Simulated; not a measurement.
# How Sn absorbs and reflects light

Aim: the dielectric function of Sn, and the optical constants that follow from it. The cell comes from an older database entry, whose edges can differ from later determinations, mostly by under a per cent.

Method: DFT, PBE, plane-wave PAW, default files, scalar-relativistic, independent-particle optical response without local fields.

The database entry behind the starting cell differs from later determinations by our own check (about 0.3 % short, nanocrystals), so it need not match the best structure at ambient conditions.

## (1) The starting structure

It takes space group Fd-3m (No. 227, cubic). Conventional cell: a = 6.467 Å, b = 6.467 Å, c = 6.467 Å, α = 90.00°, β = 90.00°, γ = 90.00°. Nearest to Sn lie 4 Sn at 2.80 Å.

## (2) Ground state and bands

First the ground state: is it a metal or has it a gap?

This step: DFT, PBE, plane-wave PAW, default files, scalar-relativistic, ground state.

File input.yaml:

```yaml
crystal:
  lattice:
    - [0.0, 3.2333428, 3.2333428]
    - [3.2333428, 0.0, 3.2333428]
    - [3.2333428, 3.2333428, 0.0]
  atoms:
    - { symbol: Sn, position: [0.75, 0.75, 0.75] }
    - { symbol: Sn, position: [0.5, 0.5, 0.5] }
kpoints:
  mp_grid: { grid: [6, 6, 6] }
  band_path:
    path:
      - [[0.0, 0.0, 0.0], [0.5, 0.0, 0.5], [0.5, 0.25, 0.75], [0.375, 0.375, 0.75], [0.0, 0.0, 0.0], [0.5, 0.5, 0.5], [0.625, 0.25, 0.625], [0.5, 0.25, 0.75], [0.5, 0.5, 0.5], [0.375, 0.375, 0.75]]
      - [[0.625, 0.25, 0.625], [0.5, 0.0, 0.5]]
    npoints: 6
scf:
  occupations: { method: fermi_dirac, width: 0.05 }
  n_extra_bands: 6
hamiltonian:
  xc: pbe
  pseudopotentials: { kind: paw }
output:
  forces: true
  stress: true
  populations: true
  write_bands: true
  write_density: true
  write_potential: true
  elf: true
  volumetric_format: npy
```

Run with:

```console
$ dft run input.yaml --threads 4 --pin off --max-ram 8192MiB --backend cpu --events-out ev --progress --plain --runs-dir out
```

Numbers of over 12 decimals in the logs are rounded to 6 here.

What it wrote:

```text
scf.n_extra_bands = 6 over 14 filled bands (N_el = 28.0): the run solves 20 bands
Engine: dft, x86_64-unknown-linux-gnu
Pseudopotentials: kind: paw
Pseudopotential: Sn, paw, valence charge 14, recommended cutoff 420 eV (normal), Sn.paw
Functional definition: PBE
  parameter kappa = 0.804
  parameter beta = 0.066725
  exchange = pbe_x(kappa = kappa, mu = beta*pi^2/3)
  correlation = pbe_c(beta = beta)
Crystal: 2 atoms, lattice volume = 67.606 Å³
Basis set: ecut = 420 eV, 1363 PW (Γ), exchange–correlation on 64×64×64 points (8 copies of the dense FFT grid, shifted against one another)
Bands: 20, of which v1, the nominal top of the filled ones, is band 14 counted from 1 (13 counted from 0)
Symmetry: 48 space group operations
Space group: Fd-3m (ITA 227), of the structure as read, at distance tolerance 4.1e-5 Å
k-points: 16 of 216
Non-local potential: Sn, projectors of the file, l = 0: 2, l = 1: 2, l = 2: 2, l = 3: 2
PAW form: soft (Blöchl's): semilocal exchange-correlation on the pseudo side does not see the compensation charge
PAW one-centre angular grid: Sn, 590 points (default); XC on 64 Gauss nodes
Initial density: superposition of atomic densities (neutral atoms: chi_scale 0, normalization atom), corrected by the library's trained network
Initial wavefunctions: pseudopotential atomic-orbital guess
Functional: x = pbe(κ = 0.804, μ = 0.219515), c = pbe(β = 0.066725)
SCF iter   1: F=—  HF=-12048.325866 eV  |F-HF|=—  |Δ(HF+E_count)|=         —  Δρ=6.97e-4  dr2=2.07e-4  ethr=1.77e-3  ⟨swp⟩=6.2  Hψ=1727  notcnv=0
preconditioner: auto → none  [insulator: Δε(μ)=0.385 eV  Ē_g=21.610 eV  σ=0.050 eV  W_gap=0.63  n_scr=14 (ndim 8)  ℏωp=23.9 eV  f_vac=0.091  D(μ)=0.27/eV (n_scr^D=0)  ε∞_Penn≈2.2]
SCF iter   2: F=—  HF=-12048.324975 eV  |F-HF|=—  |Δ(HF+E_count)|=   8.91e-4  Δρ=4.61e-4  dr2=1.42e-4  ethr=7.39e-7  ⟨swp⟩=2.1  Hψ=686  notcnv=0  defer=3
SCF iter   3: F=—  HF=-12048.324993 eV  |F-HF|=—  |Δ(HF+E_count)|=   1.76e-5  Δρ=2.13e-4  dr2=2.82e-5  ethr=5.08e-7  ⟨swp⟩=2.1  Hψ=507  notcnv=0  defer=3
SCF iter   4: F=—  HF=-12048.325061 eV  |F-HF|=—  |Δ(HF+E_count)|=   6.78e-5  Δρ=7.36e-5  dr2=2.80e-6  ethr=1.01e-7  ⟨swp⟩=2.0  Hψ=528  notcnv=0  defer=3
SCF iter   5: F=—  HF=-12048.325061 eV  |F-HF|=—  |Δ(HF+E_count)|=   4.40e-7  Δρ=3.37e-5  dr2=5.61e-7  ethr=9.98e-9  ⟨swp⟩=2.0  Hψ=517  notcnv=0  defer=3
SCF iter   6: F=-12048.325061 eV  HF=-12048.325061 eV  |F-HF|=4.06e-8  |Δ(HF+E_count)|=   2.45e-7  Δρ=9.10e-6  dr2=3.77e-8  ethr=3.57e-10  ⟨swp⟩=10.8  Hψ=2418  notcnv=0
SCF 1 converged in 6 iterations: F = -12048.325061 eV  dr2 = 3.77e-8
  greatest PAW one-centre occupation: 0.990 electrons in one spin orbital (limit 2), on the Sn atom at site 1 (counted from 0), in its partial waves of l = 2
NSCF: frozen V_eff on 62 k-points
SCF converged after 6 iterations
Free energy (F): -12048.325061 eV
Harris-Foulkes:  -12048.325061 eV  (|F-HF|=4.06e-8)
Internal energy: -12048.322916 eV  (E = F + TS)
E sigma→0 (E₀):  -12048.323988 eV
Entropy (-TS):   -0.002145 eV (-1.072 meV/atom)
Fermi energy:    7.961222 eV
--- Per-component energies (eV) ---
  E_band       = -244.479888
  E_kinetic    = 375.407773
  E_local      = -2288.518780  (includes V_loc(G=0)·N_el)
  E_nonlocal   = -63.803121
  E_hartree    = 1320.104655
  E_xc         = -764.297508
  E_vxc        = -191.371312  (∫ρ·V_xc dr)
  E_paw        = -8276.193257  (= ΣΔE_a)
  E_vpaw       = -716.391869  (= ΣTr[D̂ρ^β])
  E_aug_tail   = -0.000001  (compensation charges beyond the density's cutoff)
  E_ewald      = -2351.022677
  E_smearing   = -0.002145  (= −TS)
  E_closure    = 0.000000  (closes the sum)
  Σ components = -12048.325061   (vs F -12048.325061, Δ=0.00e0)
--- Forces (eV/Å), atoms counted from 1 ---
  atom   1  Sn     0.00000000    -0.00000000    -0.00000000
  atom   2  Sn     0.00000000     0.00000000    -0.00000000
  max |Σ_I F_I| component: 2.31e-17 eV/Å
--- Stress (GPa, compression-positive) ---
        3.879524       0.000000      -0.000000
        0.000000       3.879524       0.000000
       -0.000000       0.000000       3.879524
  P = ⅓ Tr σ = 3.8795 GPa (38.795 kbar)
--- Band table (eV; the first three rows and the last of 16) ---
  k-point 0: bands = [... 10 lower, -2.7045, 7.4126, 8.0577, 8.0577, 8.0577, 10.1313, 10.1313, 10.1313, ... 2 higher]
  k-point 1: bands = [... 10 lower, -2.4347, 5.1773, 7.6070, 7.6070, 8.5576, 10.7041, 10.7041, 11.3601, ... 2 higher]
  k-point 2: bands = [... 10 lower, -1.6928, 2.8323, 7.0457, 7.0457, 8.1595, 11.1923, 11.1923, 13.6494, ... 2 higher]
  k-point 15: bands = [... 10 lower, 0.4715, 0.4715, 5.0118, 5.0118, 10.2703, 10.2703, 13.3675, 13.3675, ... 2 higher]
--- Löwdin populations: 2 sites ---
  site symbol       q [e]
     0     Sn     13.9745
     1     Sn     13.9745
  spilling = 0.001820 (of n_electrons = 28.000000)
```

Elapsed: 1.6 s, on 4 threads of AMD EPYC 9R14 (Zen 4), shared host; peak memory 0.39 GiB.

This step gave:

| Property | Result |
| --- | --- |
| free energy | -12048.3251 eV |
| Fermi energy | 7.961 eV |
| electrons | 28 |
| symmetry operations | 48 |
| pressure | 3.880 GPa |
| volume | 67.61 Å³ |
| gap on the path | 0 eV |

There are states at the Fermi level within the smearing, so the occupations stay smeared and the carriers get a Drude term. The cell is left with a pressure of 3.9 GPa, as it stands unrelaxed at this level.

Electronic bands along the path, in eV, zero at the Fermi level; # counts the bands kept:

| point | #1 | #2 | #3 | #4 | #5 | #6 | #7 | #8 |
| --- | --- | --- | --- | --- | --- | --- | --- | --- |
| Γ | -10.67 | -0.55 | 0.10 | 0.10 | 0.10 | 2.17 | 2.17 | 2.17 |
| halfway | -9.85 | -4.13 | -1.61 | -1.61 | 0.98 | 2.21 | 4.86 | 4.86 |
| X | -7.54 | -7.54 | -2.49 | -2.49 | 0.82 | 0.82 | 7.81 | 7.81 |
| halfway | -7.50 | -7.50 | -2.81 | -2.81 | 1.73 | 1.73 | 6.22 | 6.22 |
| W | -7.47 | -7.47 | -3.07 | -3.07 | 3.47 | 3.47 | 4.05 | 4.05 |
| halfway | -7.83 | -7.14 | -3.32 | -2.55 | 1.94 | 3.46 | 5.01 | 5.04 |
| K | -7.94 | -7.05 | -3.41 | -2.12 | 1.11 | 3.40 | 5.82 | 6.06 |
| halfway | -9.78 | -4.50 | -2.29 | -0.67 | 1.50 | 3.20 | 3.44 | 4.24 |
| Γ | -10.67 | -0.55 | 0.10 | 0.10 | 0.10 | 2.17 | 2.17 | 2.17 |
| halfway | -10.07 | -4.03 | -0.67 | -0.67 | 0.39 | 3.08 | 3.08 | 4.57 |
| L | -9.02 | -6.32 | -1.12 | -1.12 | 0.03 | 3.25 | 3.25 | 5.65 |
| halfway | -8.71 | -6.40 | -2.80 | -1.57 | 1.37 | 3.39 | 4.26 | 5.72 |
| U | -7.94 | -7.05 | -3.41 | -2.12 | 1.11 | 3.40 | 5.82 | 6.06 |
| halfway | -7.83 | -7.14 | -3.32 | -2.55 | 1.94 | 3.46 | 5.01 | 5.04 |
| W | -7.47 | -7.47 | -3.07 | -3.07 | 3.47 | 3.47 | 4.05 | 4.05 |
| halfway | -8.60 | -6.45 | -2.97 | -1.84 | 1.91 | 2.96 | 4.78 | 5.62 |
| L | -9.02 | -6.32 | -1.12 | -1.12 | 0.03 | 3.25 | 3.25 | 5.65 |
| halfway | -8.71 | -6.40 | -2.80 | -1.57 | 1.37 | 3.39 | 4.26 | 5.72 |
| K | -7.94 | -7.05 | -3.41 | -2.12 | 1.11 | 3.40 | 5.82 | 6.06 |
| jump to U | -7.94 | -7.05 | -3.41 | -2.12 | 1.11 | 3.40 | 5.82 | 6.06 |
| halfway | -7.63 | -7.41 | -2.90 | -2.39 | 0.90 | 1.65 | 6.98 | 7.18 |
| X | -7.54 | -7.54 | -2.49 | -2.49 | 0.82 | 0.82 | 7.81 | 7.81 |

The electronic bands as a text plot (rows in eV, shown from -8.0 to 6.6 only):

```
    6.3 |  ** **         *******    ****   *   *     **   *  **
    5.7 | ****          **      **     **** * ***    * *** * *
    5.1 |*   *      *  *  *       **         ** *   *       *
    4.5 |            **    ****       *     *    * * *     *
    3.9 |  **              **  *           * **   *   *   * *
    3.3 |             ****   **     *********  ******  ***** *
    2.7 | *          *         *** ***           * ****       *
    2.1 |*****      *  *        ****                 *
    1.5 |  ** ***  *    * ******            *** *     *    **  *
    0.8 | *  ******      *      ** ***     *   *       *  *  ****
    0.2 |*                      ****  *****             **
   -0.4 |**                  ****** ***
   -1.0 |  **              **          ****            ***
   -1.6 | *  *            *    *** *      ****       *** ****
   -2.2 |     ****      **   **            *  ***   * *   *  ****
   -2.8 |  **     ******   **       **      *    *** *     *   **
   -3.4 |             *****    *             ***** **       ***
   -4.0 |    *                        *
   -4.6 |                    **
   -5.3 |     **                       *
   -5.9 |                  **           *
   -6.5 |       *         *              *****      *********
   -7.1 |             ****                    **** *         **
   -7.7 |        *********                     *****         ****
         Γ       X    W  K        Γ      L     U  W     L   K|U X
```

ELF in the ac plane of a cell with a along [110], b along [-110] and c along [001] of the cube at fractional y = 0.000, with atoms of Sn within 0.2 Å of it. It is the smooth field of the valence electrons, not physical close to the nuclei.

Ten even steps from '0' (0.01) to '9' (0.59), each cell a mean:
```
01466534665300146653466530
24554211355432455421135543
55553100245555555310024555
66531000024566653100002456
54210000002345421000000234
21000000000112100000000011
00000000000000000000000000
00000121100000000012110000
00012444320000001244432000
00135666542000013566654200
01355555554100135555555410
12455433555311245543355531
35664100356543566410035654
67864100258866786410025886
67985211469866798521146986
45797544699644579754469964
12589766896411258976689641
01468767885200146876788520
```

Electrostatic potential energy in the ac plane of a cell with a along [110], b along [-110] and c along [001] of the cube at fractional y = 0.000, with atoms of Sn within 0.2 Å of it. With pseudopotentials it is smooth inside the atoms' cores, unlike the true potential.

Ten even steps from '0' (-9 eV) to '9' (37 eV), each cell a mean:
```
94023444430189402344443018
20034444432012003444443201
01234444443200123444444320
33344444444333334444444433
44444444444444444444444444
44444444444444444444444444
44444444444444444444444444
44444444444444444444444444
44444444444444444444444444
44443333344444444333334444
44432101234444443210123444
44430011023444443001102344
44320497103444432049710344
33320699203333332069920333
22320264013322232026401332
00121000022000012100002200
62023222331046202322233104
96023333330299602333333029
```

## (3) Spectrum

With the density converged, the vertical transitions are summed over the zone.

This step: DFT, PBE, plane-wave PAW, default files, scalar-relativistic, independent-particle optical response without local fields.

input.yaml, the sections that differ from step 2:

```yaml
kpoints:
  mp_grid: { grid: [8, 8, 8] }
scf:
  occupations: { method: fermi_dirac, width: 0.05 }
output:
  optics:
    e_range: [0, 20]
    de: 0.05
    sigma: 0.1
    drude_damping: 0.03
    nscf_kmesh: { grid: [10, 10, 10] }
    bands: { spectra_wanted_up_to: 20 }
# crystal, hamiltonian: as in step 2
```

What it wrote:

```text
[...]
Crystal: 2 atoms, lattice volume = 67.606 Å³
Basis set: ecut = 420 eV, 1363 PW (Γ)
Bands: 18, of which v1, the nominal top of the filled ones, is band 14 counted from 1 (13 counted from 0)
[... 1 set-up line as in the run before ...]
[...]
k-points: 29 of 512
[...]
SCF iter   1: F=—  HF=-12048.352002 eV  |F-HF|=—  |Δ(HF+E_count)|=         —  Δρ=6.73e-4  dr2=3.08e-4  ethr=1.77e-3  ⟨swp⟩=6.1  Hψ=2795  notcnv=0
[...]
SCF iter   9: F=-12048.351114 eV  HF=-12048.351114 eV  |F-HF|=1.46e-11  |Δ(HF+E_count)|=  2.91e-11  Δρ=6.51e-8  dr2=2.02e-12  ethr=1.00e-12  ⟨swp⟩=3.0  Hψ=1444  notcnv=0
SCF 1 converged in 9 iterations: F = -12048.351114 eV  dr2 = 2.02e-12
[...]
NSCF: frozen V_eff on 47 k-points
output.optics: what the bands over the 51 summed would add to eps1, eps2 and the energy-loss function is held between a lower and an upper bound (6 Lanczos steps). eps1, eps2 and their loss function (loss_summed_bands) are given on every row as the summed bands alone make them. Along an axis, on a row where the two bounds hold the loss function to about 1 % of the greater of itself and 0.5 % of |1/eps|, its cell (loss_completed) is given, with the completed eps1 and eps2 that it is formed of (a cell that is left empty reads nan in the table and null in the record). The two bounds hold it so along every axis on all 400 rows up to 20.000 eV. [rest of the remark cut]
SCF converged after 9 iterations
Free energy (F): -12048.351114 eV
[...]
Internal energy: -12048.349539 eV  (E = F + TS)
E sigma→0 (E₀):  -12048.350327 eV
Entropy (-TS):   -0.001576 eV (-0.788 meV/atom)
Fermi energy:    7.955274 eV
[...]
--- Band table (eV; the first three rows and the last of 29) ---
  k-point 0: bands = [... 10 lower, -2.7090, 7.4073, 8.0531, 8.0531, 8.0531, 10.1285, 10.1285, 10.1285]
  k-point 1: bands = [... 10 lower, -2.5563, 5.8195, 7.7641, 7.7641, 8.5971, 10.4988, 10.4988, 10.8416]
  k-point 2: bands = [... 10 lower, -2.1148, 3.9291, 7.2899, 7.2899, 8.3511, 11.0371, 11.0371, 12.5250]
  k-point 28: bands = [... 10 lower, 0.4826, 0.4826, 4.8831, 4.8831, 11.4249, 11.4249, 12.0108, 12.0108]
```

It took 12 s on 4 threads; peak memory 1 GiB.

This step gave:

* main peak of the optical conductivity above 1 eV, first axis: 3.252 eV
* centre of weight of the strongest loss peak in the window: 13.09 eV
* Drude plasma energy, first axis: 0.8680 eV
* bands summed: 51
* spectra valid up to: 31.14 eV
* program's estimate of the k-sum error in Im epsilon: 0.22 %
* electrons in the f-sum: 20.43

The Im ε, any direction has structure finer than the step of the table below, so its rows give means over 0.5 eV, whole bins alone (the curve runs from 0.3 to 20 eV). Peaks (eV: height): 1.25: 26.4, 3.25: 35.6.

Im ε, any direction against photon energy; means over each step:

| photon energy (eV) | Im ε, any direction |
| --- | --- |
| 1.0 | 16.9 |
| 1.5 | 21.3 |
| 2.0 | 15.0 |
| 2.5 | 18.4 |
| 3.0 | 26.1 |
| 3.5 | 21.3 |
| 4.0 | 12.0 |
| 4.5 | 9.71 |
| 5.0 | 5.49 |
| 5.5 | 3.68 |
| 6.0 | 2.60 |
| 6.5 | 2.19 |
| 7.0 | 2.09 |
| 7.5 | 1.59 |
| 8.0 | 1.25 |
| 8.5 | 1.11 |
| 9.0 | 0.817 |
| 9.5 | 0.666 |
| 10.0 | 0.621 |
| 10.5 | 0.526 |
| 11.0 | 0.403 |
| 11.5 | 0.324 |
| 12.0 | 0.321 |
| 12.5 | 0.266 |
| 13.0 | 0.228 |
| 13.5 | 0.202 |
| 14.0 | 0.169 |
| 14.5 | 0.136 |
| 15.0 | 0.107 |
| 15.5 | 0.0887 |
| 16.0 | 0.0781 |
| 16.5 | 0.0760 |
| 17.0 | 0.0714 |
| 17.5 | 0.0567 |
| 18.0 | 0.0472 |
| 18.5 | 0.0403 |
| 19.0 | 0.0396 |
| 19.5 | 0.0399 |

Table of Re ε, any direction by photon energy:

| photon energy (eV) | Re ε, any direction |
| --- | --- |
| 0.5 | 24.7 |
| 1.0 | 32.0 |
| 1.5 | 11.6 |
| 2.0 | 11.3 |
| 2.5 | 12 |
| 3.0 | 10.5 |
| 3.5 | -11.6 |
| 4.0 | -7.28 |
| 4.5 | -8.82 |
| 5.0 | -6.80 |
| 5.5 | -5.31 |
| 6.0 | -4.05 |
| 6.5 | -2.84 |
| 7.0 | -2.69 |
| 7.5 | -2.31 |
| 8.0 | -1.92 |
| 8.5 | -1.48 |
| 9.0 | -1.35 |
| 9.5 | -1.01 |
| 10.0 | -0.777 |
| 10.5 | -0.659 |
| 11.0 | -0.511 |
| 11.5 | -0.318 |
| 12.0 | -0.157 |
| 12.5 | -0.0836 |
| 13.0 | 0.00999 |
| 13.5 | 0.0939 |
| 14.0 | 0.203 |
| 14.5 | 0.249 |
| 15.0 | 0.335 |
| 15.5 | 0.409 |
| 16.0 | 0.473 |
| 16.5 | 0.538 |
| 17.0 | 0.575 |
| 17.5 | 0.623 |
| 18.0 | 0.669 |
| 18.5 | 0.716 |
| 19.0 | 0.764 |
| 19.5 | 0.800 |
| 20.0 | 0.840 |

Values under 1 per cm are given as 1. Absorption coefficient, any direction against photon energy:

| photon energy (eV) | absorption coefficient, any direction (1/cm) |
| --- | --- |
| 0.5 | 21789 |
| 1.0 | 1.4e5 |
| 1.5 | 3.8e5 |
| 2.0 | 3.7e5 |
| 2.5 | 5.7e5 |
| 3.0 | 8.6e5 |
| 3.5 | 1.5e6 |
| 4.0 | 1.3e6 |
| 4.5 | 1.5e6 |
| 5.0 | 1.4e6 |
| 5.5 | 1.4e6 |
| 6.0 | 1.3e6 |
| 6.5 | 1.2e6 |
| 7.0 | 1.2e6 |
| 7.5 | 1.2e6 |
| 8.0 | 1.2e6 |
| 8.5 | 1.1e6 |
| 9.0 | 1.1e6 |
| 9.5 | 1.0e6 |
| 10.0 | 9.5e5 |
| 10.5 | 9.2e5 |
| 11.0 | 8.5e5 |
| 11.5 | 7.2e5 |
| 12.0 | 6.2e5 |
| 12.5 | 5.4e5 |
| 13.0 | 4.3e5 |
| 13.5 | 3.4e5 |
| 14.0 | 2.4e5 |
| 14.5 | 1.9e5 |
| 15.0 | 1.4e5 |
| 15.5 | 1.1e5 |
| 16.0 | 91411 |
| 16.5 | 85493 |
| 17.0 | 82503 |
| 17.5 | 64161 |
| 18.0 | 52437 |
| 18.5 | 44302 |
| 19.0 | 42731 |
| 19.5 | 44269 |
| 20.0 | 39754 |

Refractive index n and extinction k against photon energy:

| photon energy (eV) | n | k |
| --- | --- | --- |
| 1 | 5.82 | 1.37 |
| 2 | 3.83 | 1.84 |
| 3 | 4.31 | 2.84 |
| 4 | 1.80 | 3.24 |
| 5 | 0.972 | 2.78 |
| 6 | 0.613 | 2.10 |
| 7 | 0.594 | 1.75 |
| 8 | 0.428 | 1.45 |
| 9 | 0.327 | 1.21 |
| 10 | 0.333 | 0.942 |
| 11 | 0.261 | 0.761 |
| 12 | 0.320 | 0.509 |
| 13 | 0.339 | 0.324 |
| 14 | 0.482 | 0.171 |
| 15 | 0.586 | 0.0941 |
| 16 | 0.690 | 0.0564 |
| 17 | 0.760 | 0.0479 |
| 18 | 0.818 | 0.0287 |
| 19 | 0.875 | 0.0222 |
| 20 | 0.916 | 0.0196 |

The reflectivity at normal incidence, any direction has structure finer than the step of the table below, so its rows give means over 1 eV, whole bins alone (the curve runs from 0.3 to 20 eV). Peaks (eV: height): 1.2: 54.0, 3.4: 68.0, 4.9: 66.6.

Reflectivity at normal incidence, any direction against photon energy; means over each step:

| photon energy (eV) | reflectivity at normal incidence, any direction (%) |
| --- | --- |
| 1 | 50.3 |
| 2 | 45.3 |
| 3 | 55.6 |
| 4 | 61.4 |
| 5 | 66.5 |
| 6 | 64.5 |
| 7 | 57.0 |
| 8 | 57.6 |
| 9 | 57.1 |
| 10 | 51.6 |
| 11 | 50.5 |
| 12 | 39.2 |
| 13 | 27.0 |
| 14 | 14.9 |
| 15 | 7.36 |
| 16 | 3.51 |
| 17 | 1.92 |
| 18 | 1.03 |
| 19 | 0.484 |

From ε follow the optical constants at some laser and lamp lines:

| wavelength (nm) | n | k | R (%) | 1/α |
| --- | --- | --- | --- | --- |
| 1550 | 5.50 | 0.778 | 48.6 | 159 nm |
| 1064 | 5.58 | 2.275 | 54.0 | 37 nm |
| 800 | 4.11 | 2.442 | 48.7 | 26 nm |
| 633 | 3.79 | 1.887 | 42.8 | 27 nm |
| 532 | 4.13 | 2.066 | 46.0 | 20 nm |
| 450 | 4.14 | 2.463 | 49.0 | 15 nm |
| 248 | 0.97 | 2.784 | 66.6 | 7.1 nm |

In reflection the computed colour is light grey: x = 0.302, y = 0.319, luminous reflectivity 45 %.

## (4) Results

```yaml
gap_on_the_path: 0 eV
main_peak_of_the_optical_conductivity_above_1_ev_first_axis: 3.25 eV
drude_plasma_energy_first_axis: 0.868 eV
centre_of_weight_of_the_strongest_loss_peak_in_the_window_first_axis: 13.1 eV
```

In words: At this level (PBE, independent particles) Sn is a semimetal or has a tiny gap, with few carriers whose number hangs on mesh and smearing, and a Drude plasma energy of 0.9 eV; it reflects 45 % at 550 nm. Along x the bare Drude plasma energy is 0.9 eV; Re ε first rises through zero at 0.17 eV, far lower, because interband transitions screen the carriers. Im ε is 8.9 there, so the loss peak at that energy is weak. The strongest loss structure up to 20 eV has its centre of weight at 13.1 eV; a free-electron gas of the 20.4 electrons in the f-sum would put its plasmon at 20.4 eV. In reflection the computed colour is light grey: x = 0.302, y = 0.319, luminous reflectivity 45 %. In the base run ε includes the program's bounded estimate of what the bands above those summed add. The carriers' damping of 0.03 eV is typed, not computed; at 0.8 eV the carriers give 1 % of Im ε along the first axis; the rest comes from the sum over bands, which at low energy also holds close bands and the noise of the mesh. Spin-orbit coupling is left out although heavy atoms are present. Bands touch or overlap by little at this level, so the carriers are few and their weight hangs on smearing, mesh and functional. The Fermi-Dirac width of 0.05 eV acts as an electron temperature of 580 K in the carriers' term.

[Logs are printed without paths, hosts, clocks, repeated set-up lines and the standing remarks that a program may print on its own settings, such as how far it seeks lower states.]

[Hosts, paths, dates, database ids (printed as entryN), source tags and the programs' standing remarks are cut or masked in the printed files.]
